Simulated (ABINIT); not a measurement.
# BAs (F-43m): G0W0 in ABINIT against the exchange cutoff, part 2 of 2

Aim: move the exchange cutoff of a G0W0 run on BAs (F-43m) over a wide range.

ABINIT 10.8.3; PBE and many-body steps on it, plane waves. Known limits of the many-body steps: not at the basis limit; exchange with frozen shells missing; no spin-orbit coupling.

So far. Step 2 (Screening, 6×6×6 mesh, 70 bands, screening to 195.9 eV): Local fields lower ε∞ by 9 %.

## Step 5: 15.2 Ha

Level of this step: G0W0 on PBE, plane waves, norm-conserving pseudopotentials (ABINIT).

The self-energy is evaluated for the states that the input lists, and the levels follow from it, in one-shot runs by the linearised quasiparticle equation.

File run.abi:

```
acell 3*1.0 Angstrom
rprim 
  -0.000000000000 2.388500000000 2.388500000000
  2.388500000000 -0.000000000000 2.388500000000
  2.388500000000 2.388500000000 -0.000000000000
ntypat 2
znucl 5 33
natom 2
typat 1 2
xred 
  0.000000000000 0.000000000000 0.000000000000
  0.250000000000 0.250000000000 0.250000000000
pp_dirpath "pseudos"
pseudos "B.upf, As.upf"
ecut 38
ngkpt 6 6 6
nshiftk 1
shiftk 0 0 0
kptopt 1
chksymbreak 0
istwfk *1
occopt 1
irdwfk 1
optdriver 4
nband 70
gwcalctyp 0
ecutsigx 15.2
symsigma 1
nkptgw 2
kptgw 
  0.0000000000 0.0000000000 0.0000000000
  0.3333333333 0.3333333333 0.0000000000
bdgw 
  7 12
  8 11
ecuteps 7.2
irdscr 1
ppmodel 1
indata_prefix "in"
outdata_prefix "out"
tmpdata_prefix "tmp"
```

Command:

```bash
$ OMP_NUM_THREADS=1 mpirun -n 8 abinit run.abi > log
```

What it wrote:

```text
.Version 10.8.3 of ABINIT. v10.8.2 released Aug 2026.

 Symmetries : space group F-4 3 m (#216); Bravais cF (face-center cubic)
[... echo of the input left out ...]
== DATASET  1 ==================================================================
-   mpi_nproc: 8, omp_nthreads: 1 (-1 if OMP is not activated)

--- !DatasetInfo
iteration_state: {dtset: 1, }
dimensions: {natom: 2, nkpt: 16, mband: 70, nsppol: 1, nspinor: 1, nspden: 1, mpw: 2085, }
cutoff_energies: {ecut:  38.0, pawecutdg:  -1.0, }
[...]
Band     E0 <VxcDFT>   SigX SigC(E0)      Z dSigC/dE  Sig(E)    E-E0       E
[...]
10   7.859 -11.353  -7.232  -3.883   0.815  -0.227 -11.160   0.194   8.052
       11   9.721 -10.888  -6.081  -4.500   0.814  -0.228 -10.638   0.250   9.971

== END DATASET(S) ==============================================================
================================================================================

 -outvars: echo values of variables after computation  --------
           etotal      0.0000000000E+00
            nband          70
             nkpt          16
          spgroup         216
 [... the other variables as echoed above ...]

 Calculation completed.
```

The job ended after 6.3 s (8 MPI ranks of AMD EPYC 7B13 (Zen 3), shared host; peak memory 1.2 GiB).

This step gave:

```yaml
g0w0_gap_on_the_points_computed: 2.142 eV
starting_gap_on_the_mesh: 1.294 eV
k_of_the_valence_top: 0, 0, 0
k_of_the_conduction_bottom: 0.3333, 0.3333, 0
least_direct_g0w0_gap_on_the_computed_points: 4.086 eV
```

The gap on the mesh goes from 1.29 eV to 2.14 eV, a correction of +0.85 eV.

## Step 6: 26.6 Ha

Changes to run.abi since step 5:

```diff
@@ -26,3 +26,3 @@
 gwcalctyp 0
-ecutsigx 15.2
+ecutsigx 26.6
 symsigma 1
```

What it wrote:

```text
.Version 10.8.3 of ABINIT. v10.8.2 released Aug 2026.

 Symmetries : space group F-4 3 m (#216); Bravais cF (face-center cubic)
[... echo of the input left out ...]
== DATASET  1 ==================================================================
-   mpi_nproc: 8, omp_nthreads: 1 (-1 if OMP is not activated)

--- !DatasetInfo
iteration_state: {dtset: 1, }
dimensions: {natom: 2, nkpt: 16, mband: 70, nsppol: 1, nspinor: 1, nspden: 1, mpw: 2085, }
cutoff_energies: {ecut:  38.0, pawecutdg:  -1.0, }
[...]
Band     E0 <VxcDFT>   SigX SigC(E0)      Z dSigC/dE  Sig(E)    E-E0       E
[...]
10   7.859 -11.353  -7.275  -3.883   0.815  -0.227 -11.194   0.159   8.017
       11   9.721 -10.888  -6.123  -4.500   0.814  -0.228 -10.673   0.215   9.936

== END DATASET(S) ==============================================================
================================================================================

 -outvars: echo values of variables after computation  --------
           etotal      0.0000000000E+00
            nband          70
             nkpt          16
          spgroup         216
 [... the other variables as echoed above ...]

 Calculation completed.
```

Elapsed: 6.6 s, on 8 MPI ranks; peak memory 1.2 GiB.

Numbers from this step:

| Item | Value |
| --- | --- |
| G0W0 gap on the points computed | 2.143 eV |
| starting gap on the mesh | 1.294 eV |
| k of the valence top | 0, 0, 0 |
| k of the conduction bottom | 0.3333, 0.3333, 0 |
| least direct G0W0 gap on the computed points | 4.084 eV |

Against the run before, the gap moves by +0.001 eV.

## Step 7: 38 Ha

Changes to run.abi since step 6:

```diff
@@ -26,3 +26,3 @@
 gwcalctyp 0
-ecutsigx 26.6
+ecutsigx 38
 symsigma 1
```

What it wrote:

```text
.Version 10.8.3 of ABINIT. v10.8.2 released Aug 2026.

 Symmetries : space group F-4 3 m (#216); Bravais cF (face-center cubic)
[... echo of the input left out ...]
== DATASET  1 ==================================================================
-   mpi_nproc: 8, omp_nthreads: 1 (-1 if OMP is not activated)

--- !DatasetInfo
iteration_state: {dtset: 1, }
dimensions: {natom: 2, nkpt: 16, mband: 70, nsppol: 1, nspinor: 1, nspden: 1, mpw: 2085, }
cutoff_energies: {ecut:  38.0, pawecutdg:  -1.0, }
[...]
Band     E0 <VxcDFT>   SigX SigC(E0)      Z dSigC/dE  Sig(E)    E-E0       E
[...]
10   7.859 -11.353  -7.290  -3.883   0.815  -0.227 -11.206   0.147   8.005
       11   9.721 -10.888  -6.139  -4.500   0.814  -0.228 -10.685   0.203   9.924

== END DATASET(S) ==============================================================
================================================================================

 -outvars: echo values of variables after computation  --------
           etotal      0.0000000000E+00
            nband          70
             nkpt          16
          spgroup         216
 [... the other variables as echoed above ...]

 Calculation completed.
```

Run time: 6.6 s. Hardware: 8 MPI ranks; peak memory 1.2 GiB; 51 s of CPU time.

This step gave:

```
G0W0 gap on the points computed              : 2.139 eV
starting gap on the mesh                     : 1.294 eV
k of the valence top                         : 0, 0, 0
k of the conduction bottom                   : 0.3333, 0.3333, 0
least direct G0W0 gap on the computed points : 4.085 eV
```

Against the run before, the gap moves by −0.004 eV.

## Step 8: Side by side

Times are wall times on 8 MPI ranks of AMD EPYC 7B13 (Zen 3), shared host, good to a factor of about two. A run's time includes the screening step that it read.

| run | mesh | bands | screening cutoff (eV) | DFT gap (eV) | gap on the mesh (eV) | direct (eV) | ε∞ used | time |
| --- | --- | --- | --- | --- | --- | --- | --- | --- |
| 3.8 Ha | 6×6×6 | 70 | 195.9 | 1.294 | 2.011 | 4.044 | 10.46 | 24 s |
| 7.6 Ha | 6×6×6 | 70 | 195.9 | 1.294 | 2.124 | 4.094 | 10.46 | 27 s |
| 15.2 Ha | 6×6×6 | 70 | 195.9 | 1.294 | 2.142 | 4.086 | 10.46 | 27 s |
| 26.6 Ha | 6×6×6 | 70 | 195.9 | 1.294 | 2.143 | 4.084 | 10.46 | 27 s |
| 38 Ha | 6×6×6 | 70 | 195.9 | 1.294 | 2.139 | 4.085 | 10.46 | 27 s |

## Step 9: Outcome

```json
{
  "3.8 Ha": "2.011 eV",
  "7.6 Ha": "2.124 eV",
  "15.2 Ha": "2.142 eV",
  "26.6 Ha": "2.143 eV",
  "38 Ha": "2.139 eV",
  "known limits": "not at the basis limit; exchange with frozen shells missing; no spin-orbit coupling"
}
```

What this shows: The setting moved: exchange cutoff. From 3.8 Ha to 38 Ha the gap moves by +0.13 eV. It holds to 0.03 eV from 7.6 Ha on. Bands and screening cutoff are coupled, so a series along one setting does not show full convergence. Below the screening cutoff the correlation part is cut too. Bands and cutoff are finite, so the gap is not at the basis limit. The miss can reach some tenths of an eV and take either sign; the mesh is an error of its own. In the G0W0 runs levels were corrected at 2 k points alone, so a gap called «on the mesh» is the least over those, and an edge elsewhere would be missed. The norm-conserving file of at least one element keeps a d shell over frozen s and p shells of the same row. Exchange with those shells is missing from the self-energy, an error of 0.3 to 0.9 eV in cases checked, whose sign depends on which edge lies on those atoms. The many-body steps are scalar-relativistic: spin-orbit coupling is not in them.

[Paths, hosts, dates, memory and timing lines, banners, echoed tables and standing remarks are left out of the program output.]

[Logs are printed without paths, hosts, clocks, repeated set-up lines and the standing remarks that a program may print on its own settings, such as how far it seeks lower states.]

[Runs of the session that timed out or met a known fault of the program may be left out.]

[Hosts, paths, dates, database ids (printed as entryN), source tags and the programs' standing remarks are cut or masked in the printed files.]

[G0W0 gaps are taken among the corrected bands and points alone; a level outside them can change the order at an edge.]

[Where the unnamed code stands beside ABINIT at settings called matched, ABINIT's density can come from a denser mesh and the files from another edition; pairs whose starting gaps differed by over 0.03 eV were left out, so agreement reads better than it is.]
